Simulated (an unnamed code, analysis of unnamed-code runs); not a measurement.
# Preparing LaNbO4 (C2/c) as a host crystal, part 3 of 3

Aim: the runs on the perfect crystal LaNbO4 (C2/c) that a defect calculation needs first.

unnamed code; plane-wave PAW DFT, LDA; single point of the host's primitive cell on a dense mesh (the session's first sound run).

So far: Starting point; Primitive cell on a dense mesh; Self-consistent run; Defect free supercell relaxed from its symmetric sites.

### Step 5. Defect free supercell relaxed from displaced atoms

This step: plane-wave PAW DFT, LDA; relaxation of the defect-free supercell from random displacements, a test of the host's stability (unnamed code).

The input, pristine.rattled/input.yaml:

```yaml
crystal:
  lattice:
    - [7.157647041, 0.0, 0.0693029407]
    - [0.0, 11.2667531618, 0.0]
    - [-6.5993718676, 0.0, 7.7802318486]
  atoms:
    - { symbol: La, position: [0.0, 0.3685484055, 0.375] }
    - { symbol: La, position: [0.5, 0.8685484055, 0.375] }
    - { symbol: La, position: [0.0, 0.6314515945, 0.125] }
    - { symbol: La, position: [0.5, 0.1314515945, 0.125] }
    - { symbol: Nb, position: [0.0, 0.9018734666, 0.375] }
    - { symbol: Nb, position: [0.5, 0.4018734666, 0.375] }
    - { symbol: Nb, position: [0.0, 0.0981265334, 0.125] }
    - { symbol: Nb, position: [0.5, 0.5981265334, 0.125] }
    - { symbol: O, position: [0.2679890172, 0.4695212756, 0.1509928496] }
    - { symbol: O, position: [0.7679890172, 0.9695212756, 0.1509928496] }
    - { symbol: O, position: [0.2320109828, 0.9695212756, 0.0990071504] }
    - { symbol: O, position: [0.7320109828, 0.4695212756, 0.0990071504] }
    - { symbol: O, position: [0.2320109828, 0.0304787244, 0.3490071505] }
    - { symbol: O, position: [0.7320109828, 0.5304787244, 0.3490071505] }
    - { symbol: O, position: [0.2679890172, 0.5304787244, 0.4009928495] }
    - { symbol: O, position: [0.7679890172, 0.0304787244, 0.4009928495] }
    - { symbol: O, position: [0.3506996332, 0.2944414864, 0.419007079] }
    - { symbol: O, position: [0.8506996332, 0.7944414864, 0.419007079] }
    - { symbol: O, position: [0.1493003668, 0.7944414864, 0.330992921] }
    - { symbol: O, position: [0.6493003668, 0.2944414864, 0.330992921] }
    - { symbol: O, position: [0.1493003668, 0.2055585136, 0.080992921] }
    - { symbol: O, position: [0.6493003668, 0.7055585136, 0.080992921] }
    - { symbol: O, position: [0.3506996332, 0.7055585136, 0.169007079] }
    - { symbol: O, position: [0.8506996332, 0.2055585136, 0.169007079] }
    - { symbol: La, position: [0.0, 0.3685484055, 0.875] }
    - { symbol: La, position: [0.5, 0.8685484055, 0.875] }
    - { symbol: La, position: [0.0, 0.6314515945, 0.625] }
    - { symbol: La, position: [0.5, 0.1314515945, 0.625] }
    - { symbol: Nb, position: [0.0, 0.9018734666, 0.875] }
    - { symbol: Nb, position: [0.5, 0.4018734666, 0.875] }
    - { symbol: Nb, position: [0.0, 0.0981265334, 0.625] }
    - { symbol: Nb, position: [0.5, 0.5981265334, 0.625] }
    - { symbol: O, position: [0.2679890172, 0.4695212756, 0.6509928496] }
    - { symbol: O, position: [0.7679890172, 0.9695212756, 0.6509928496] }
    - { symbol: O, position: [0.2320109828, 0.9695212756, 0.5990071504] }
    - { symbol: O, position: [0.7320109828, 0.4695212756, 0.5990071504] }
    - { symbol: O, position: [0.2320109828, 0.0304787244, 0.8490071505] }
    - { symbol: O, position: [0.7320109828, 0.5304787244, 0.8490071505] }
    - { symbol: O, position: [0.2679890172, 0.5304787244, 0.9009928496] }
    - { symbol: O, position: [0.7679890172, 0.0304787244, 0.9009928496] }
    - { symbol: O, position: [0.3506996332, 0.2944414864, 0.919007079] }
    - { symbol: O, position: [0.8506996332, 0.7944414864, 0.919007079] }
    - { symbol: O, position: [0.1493003668, 0.7944414864, 0.830992921] }
    - { symbol: O, position: [0.6493003668, 0.2944414864, 0.830992921] }
    - { symbol: O, position: [0.1493003668, 0.2055585136, 0.580992921] }
    - { symbol: O, position: [0.6493003668, 0.7055585136, 0.580992921] }
    - { symbol: O, position: [0.3506996332, 0.7055585136, 0.669007079] }
    - { symbol: O, position: [0.8506996332, 0.2055585136, 0.669007079] }
basis:
  ecutwfc: 420
  xc_grid: 2
hamiltonian:
  xc: lda
kpoints:
  mp_grid: { grid: [1, 1, 1] }
scf:
  occupations: { method: fermi_dirac, width: 0.01 }
  max_iter: 80
output:
  forces: true
relax:
  f_tol: 0.01
  max_steps: 120
  random_displacement: { amplitude: 0.08, seed: 57 }
checkpoint:
  write: "../pristine.rattled.run"
  compress: false
  write_wavefunctions: false
  write_every: 100000
```

Run with:

```sh
> dft run input.yaml --threads 4 --pin off --max-ram 7536MiB --backend cpu --events-out ev --progress --plain --runs-dir out
```

Numbers of over 12 decimals in the logs are rounded to 6 here.

What it wrote:

```text
[...]
Crystal: 48 atoms, lattice volume = 632.578 Å³
Basis set: ecut = 420 eV, 12307 PW (Γ), exchange–correlation on 96×160×144 points (8 copies of the dense FFT grid, shifted against one another)
Bands: 240, of which v1, the nominal top of the filled ones, is band 192 counted from 1 (191 counted from 0)
Symmetry: 1 space group operations
k-points: 1
[...]
SCF iter   1: F=—  HF=-101988.267216 eV  |F-HF|=—  |Δ(HF+E_count)|=         —  Δρ=1.61e-2  dr2=1.44e0  ethr=1.77e-3  ⟨swp⟩=7.0  Hψ=958  notcnv=0  defer=22
[...]
SCF iter   8: F=-101987.921611 eV  HF=-101987.921610 eV  |F-HF|=3.18e-7  |Δ(HF+E_count)|=   5.88e-6  Δρ=1.33e-5  dr2=1.01e-6  ethr=6.51e-10  ⟨swp⟩=3.0  Hψ=962  notcnv=0
SCF 1 converged in 8 iterations: F = -101987.921611 eV  dr2 = 1.01e-6
[...]
relax step   1: F+E_penalty+E_count = -101987.92161073 eV  Δ(F+E_penalty+E_count) = +0.000e0 eV  max|allowed force component| = 3.913e0 eV/Å  Δτ_max = 0.0000 Å  (8 SCF iters, dr2 threshold 2.50e-6 eV, accepted)
[...]
relax step   2: F+E_penalty+E_count = -101989.78947695 eV  Δ(F+E_penalty+E_count) = -1.868e0 eV  max|allowed force component| = 1.791e0 eV/Å  Δτ_max = 0.1947 Å  (7 SCF iters, dr2 threshold 1.00e-4 eV, accepted)
relax step   3: F+E_penalty+E_count = -101990.43151209 eV  Δ(F+E_penalty+E_count) = -6.420e-1 eV  max|allowed force component| = 1.225e-1 eV/Å  Δτ_max = 0.1402 Å  (7 SCF iters, dr2 threshold 1.00e-4 eV, accepted)
relax step   4: F+E_penalty+E_count = -101990.44419822 eV  Δ(F+E_penalty+E_count) = -1.269e-2 eV  max|allowed force component| = 1.963e-2 eV/Å  Δτ_max = 0.0273 Å  (7 SCF iters, dr2 threshold 9.38e-7 eV, accepted)
SCF iter   1: F=—  HF=-101990.443365 eV  |F-HF|=—  |Δ(HF+E_count)|=         —  Δρ=2.81e-4  dr2=3.08e-4  ethr=6.41e-7  ⟨swp⟩=2.0  Hψ=473  notcnv=0  defer=42
[...]
SCF iter   6: F=-101990.444426 eV  HF=-101990.444426 eV  |F-HF|=1.49e-8  |Δ(HF+E_count)|=   4.87e-8  Δρ=2.43e-6  dr2=3.67e-8  ethr=2.60e-11  ⟨swp⟩=3.0  Hψ=776  notcnv=0
SCF 5 converged in 6 iterations: F = -101990.444426 eV  dr2 = 3.67e-8
relax step   5: F+E_penalty+E_count = -101990.44442592 eV  Δ(F+E_penalty+E_count) = -2.277e-4 eV  max|allowed force component| = 4.670e-3 eV/Å  Δτ_max = 0.0040 Å  (6 SCF iters, accepted)
SCF converged after 6 iterations
Free energy (F): -101990.444426 eV
[...]
Internal energy: -101990.444426 eV  (E = F + TS)
E sigma→0 (E₀):  -101990.444426 eV
Fermi energy:    11.148833 eV
[...]
--- Forces (eV/Å), atoms counted from 1 ---
  atom   1  La    -0.00066496    -0.00052421    -0.00139249
  atom   2  La     0.00013602    -0.00415787     0.00135711
  atom   3  La     0.00026504     0.00392760     0.00151946
  atom   4  La    -0.00089615     0.00274929    -0.00071018
  atom   5  Nb     0.00038809    -0.00346704    -0.00101226
  atom   6  Nb     0.00316397     0.00110754    -0.00042276
  atom   7  Nb    -0.00391065    -0.00231927     0.00046394
  atom   8  Nb     0.00165637     0.00294456     0.00176440
  atom   9  O     -0.00095148    -0.00084189     0.00000263
  atom  10  O     -0.00008983     0.00083691    -0.00086482
  atom  11  O      0.00145279    -0.00005793    -0.00122969
  atom  12  O     -0.00020022    -0.00159469    -0.00212316
  atom  13  O      0.00183718     0.00232149    -0.00036905
  atom  14  O     -0.00007462    -0.00136117    -0.00076642
  atom  15  O     -0.00048046    -0.00079472     0.00158576
  atom  16  O     -0.00015049     0.00244338     0.00136028
  atom  17  O     -0.00117134     0.00040212     0.00033665
  atom  18  O     -0.00072886     0.00171990     0.00100515
  atom  19  O     -0.00023252     0.00142963    -0.00115229
  atom  20  O      0.00033794     0.00157058     0.00056933
  atom  21  O      0.00156395    -0.00099146    -0.00141639
  atom  22  O     -0.00048717    -0.00095505    -0.00101555
  atom  23  O     -0.00011811    -0.00194503    -0.00147383
  atom  24  O      0.00032124    -0.00114612     0.00035122
  atom  25  La     0.00020875    -0.00242903    -0.00063402
  atom  26  La     0.00003604    -0.00280766    -0.00067428
  atom  27  La     0.00011838     0.00317836    -0.00101242
  atom  28  La     0.00036332    -0.00054297     0.00031119
  atom  29  Nb    -0.00288572    -0.00239434     0.00040728
  atom  30  Nb    -0.00062006     0.00263453     0.00199219
  atom  31  Nb     0.00466995    -0.00343628    -0.00162732
  atom  32  Nb     0.00058007     0.00440694    -0.00124912
  atom  33  O     -0.00027436    -0.00167339     0.00053683
  atom  34  O      0.00132010     0.00141172     0.00149511
  atom  35  O     -0.00133005     0.00146571     0.00152684
  atom  36  O     -0.00100633    -0.00027359     0.00138634
  atom  37  O     -0.00090044     0.00032521    -0.00018353
  atom  38  O     -0.00073932    -0.00075427     0.00002128
  atom  39  O     -0.00037050    -0.00222868    -0.00103729
  atom  40  O      0.00237172     0.00091276    -0.00025722
  atom  41  O     -0.00008775     0.00088021    -0.00033401
  atom  42  O      0.00183488     0.00310707    -0.00135344
  atom  43  O     -0.00119983     0.00159663     0.00071400
  atom  44  O      0.00099304    -0.00025283    -0.00050965
  atom  45  O     -0.00214683    -0.00068973     0.00208978
  atom  46  O     -0.00125073    -0.00222121     0.00120162
  atom  47  O      0.00023537    -0.00166647    -0.00038711
  atom  48  O     -0.00091090     0.00015833     0.00120629
  max |Σ_I F_I| component: 2.55e-5 eV/Å
--- Relaxed structure (5 steps of the walk, 5 accepted, 0 SCFs on fresh bases) ---
  F+E_penalty+E_count = -101990.44442592 eV   max|allowed force component| = 4.670e-3 eV/Å
  atoms:
    - { symbol: La, position: [0.001966, 0.370591, 0.376307] }
    - { symbol: La, position: [0.501942, 0.870604, 0.376290] }
    - { symbol: La, position: [0.001969, 0.629776, 0.126295] }
    - { symbol: La, position: [0.502016, 0.129773, 0.126318] }
    - { symbol: Nb, position: [0.002007, 0.900954, 0.376325] }
    - { symbol: Nb, position: [0.501926, 0.400946, 0.376290] }
    - { symbol: Nb, position: [0.002022, 0.099446, 0.126312] }
    - { symbol: Nb, position: [0.501969, 0.599423, 0.126319] }
    - { symbol: O, position: [0.268475, 0.466890, 0.152442] }
    - { symbol: O, position: [0.768375, 0.966842, 0.152490] }
    - { symbol: O, position: [0.235480, 0.966908, 0.100158] }
    - { symbol: O, position: [0.735566, 0.466860, 0.100144] }
    - { symbol: O, position: [0.235453, 0.033490, 0.350153] }
    - { symbol: O, position: [0.735589, 0.533536, 0.350154] }
    - { symbol: O, position: [0.268438, 0.533492, 0.402424] }
    - { symbol: O, position: [0.768367, 0.033496, 0.402479] }
    - { symbol: O, position: [0.358940, 0.294687, 0.425957] }
    - { symbol: O, position: [0.858992, 0.794703, 0.425997] }
    - { symbol: O, position: [0.145009, 0.794675, 0.326676] }
    - { symbol: O, position: [0.644917, 0.294709, 0.326581] }
    - { symbol: O, position: [0.145028, 0.205721, 0.076681] }
    - { symbol: O, position: [0.644993, 0.705660, 0.076639] }
    - { symbol: O, position: [0.359009, 0.705696, 0.176007] }
    - { symbol: O, position: [0.858972, 0.205677, 0.175982] }
    - { symbol: La, position: [0.001998, 0.370616, 0.876313] }
    - { symbol: La, position: [0.502018, 0.870600, 0.876333] }
    - { symbol: La, position: [0.001994, 0.629788, 0.626301] }
    - { symbol: La, position: [0.501914, 0.129794, 0.626306] }
    - { symbol: Nb, position: [0.001999, 0.900971, 0.876304] }
    - { symbol: Nb, position: [0.501970, 0.400958, 0.876303] }
    - { symbol: Nb, position: [0.001896, 0.099438, 0.626296] }
    - { symbol: Nb, position: [0.501982, 0.599401, 0.626294] }
    - { symbol: O, position: [0.268465, 0.466879, 0.652451] }
    - { symbol: O, position: [0.768330, 0.966852, 0.652470] }
    - { symbol: O, position: [0.235577, 0.966840, 0.600169] }
    - { symbol: O, position: [0.735557, 0.466835, 0.600113] }
    - { symbol: O, position: [0.235478, 0.033526, 0.850136] }
    - { symbol: O, position: [0.735625, 0.533529, 0.850139] }
    - { symbol: O, position: [0.268442, 0.533537, 0.902451] }
    - { symbol: O, position: [0.768351, 0.033551, 0.902494] }
    - { symbol: O, position: [0.358955, 0.294699, 0.925951] }
    - { symbol: O, position: [0.859052, 0.794730, 0.926048] }
    - { symbol: O, position: [0.144975, 0.794725, 0.826610] }
    - { symbol: O, position: [0.644964, 0.294732, 0.826607] }
    - { symbol: O, position: [0.144872, 0.205642, 0.576532] }
    - { symbol: O, position: [0.644950, 0.705649, 0.576580] }
    - { symbol: O, position: [0.359060, 0.705656, 0.676028] }
    - { symbol: O, position: [0.858904, 0.205680, 0.675953] }
```

It took 5.5 s on 4 threads of AMD EPYC 9R45, shared host; peak memory 0.95 GiB.

Relaxation path:

| step | energy less that of the first step (eV) | largest force component (eV/Å) |
| --- | --- | --- |
| 1 | 0.0000 | 3.9133 |
| 2 | -1.8679 | 1.7910 |
| 3 | -2.5099 | 0.1225 |
| 4 | -2.5226 | 0.0196 |
| 5 | -2.5228 | 0.0047 |

The atoms that moved most (Å, from the sites as typed, ahead of the random displacement, the mean shift of all atoms taken out):

```
atom      dx      dy      dz  length
 O45  -0.008  -0.001  -0.045   0.046
 O42   0.008   0.001   0.045   0.046
 O47   0.008  -0.001   0.045   0.046
 O20  -0.008   0.001  -0.045   0.046
 O46  -0.008  -0.001  -0.045   0.046
 O23   0.008  -0.001   0.045   0.045
 O44  -0.008   0.001  -0.045   0.045
 O18   0.008   0.001   0.045   0.045
```

The relaxation ends 53 meV an atom lower than the displaced start, with a largest force component of 0.0047 eV/Å.

### Step 6. What came out

```
supercell relaxed in its symmetry less the displaced and relaxed one : 0.000 eV
energy an atom at the zone centre alone less that on the dense mesh  : 0.037 eV
```

Step 4: From the first step to the last the energy fell by 0.160 eV, and the largest move was 0.045 Å (O20 and 15 other atoms alike). Step 5: The energy fell by 2.523 eV from the randomly displaced start; against the sites as typed, O45 ends farthest off, by 0.05 Å, once the mean shift is taken out. The displaced cell ends within 0.01 eV of the symmetric one relaxed in its symmetry, so no lower structure shows in this supercell. All at zero temperature.

[Logs are printed without paths, hosts, clocks, repeated set-up lines and the standing remarks that a program may print on its own settings, such as how far it seeks lower states.]

[Hosts, paths, dates, database ids (printed as entryN), source tags and the programs' standing remarks are cut or masked in the printed files.]

[Runs of the host that timed out are not shown.]

[For some hosts the program warned that the k-mesh of the response run may be too coarse for force constants and the static dielectric constant; such warnings are not always shown.]
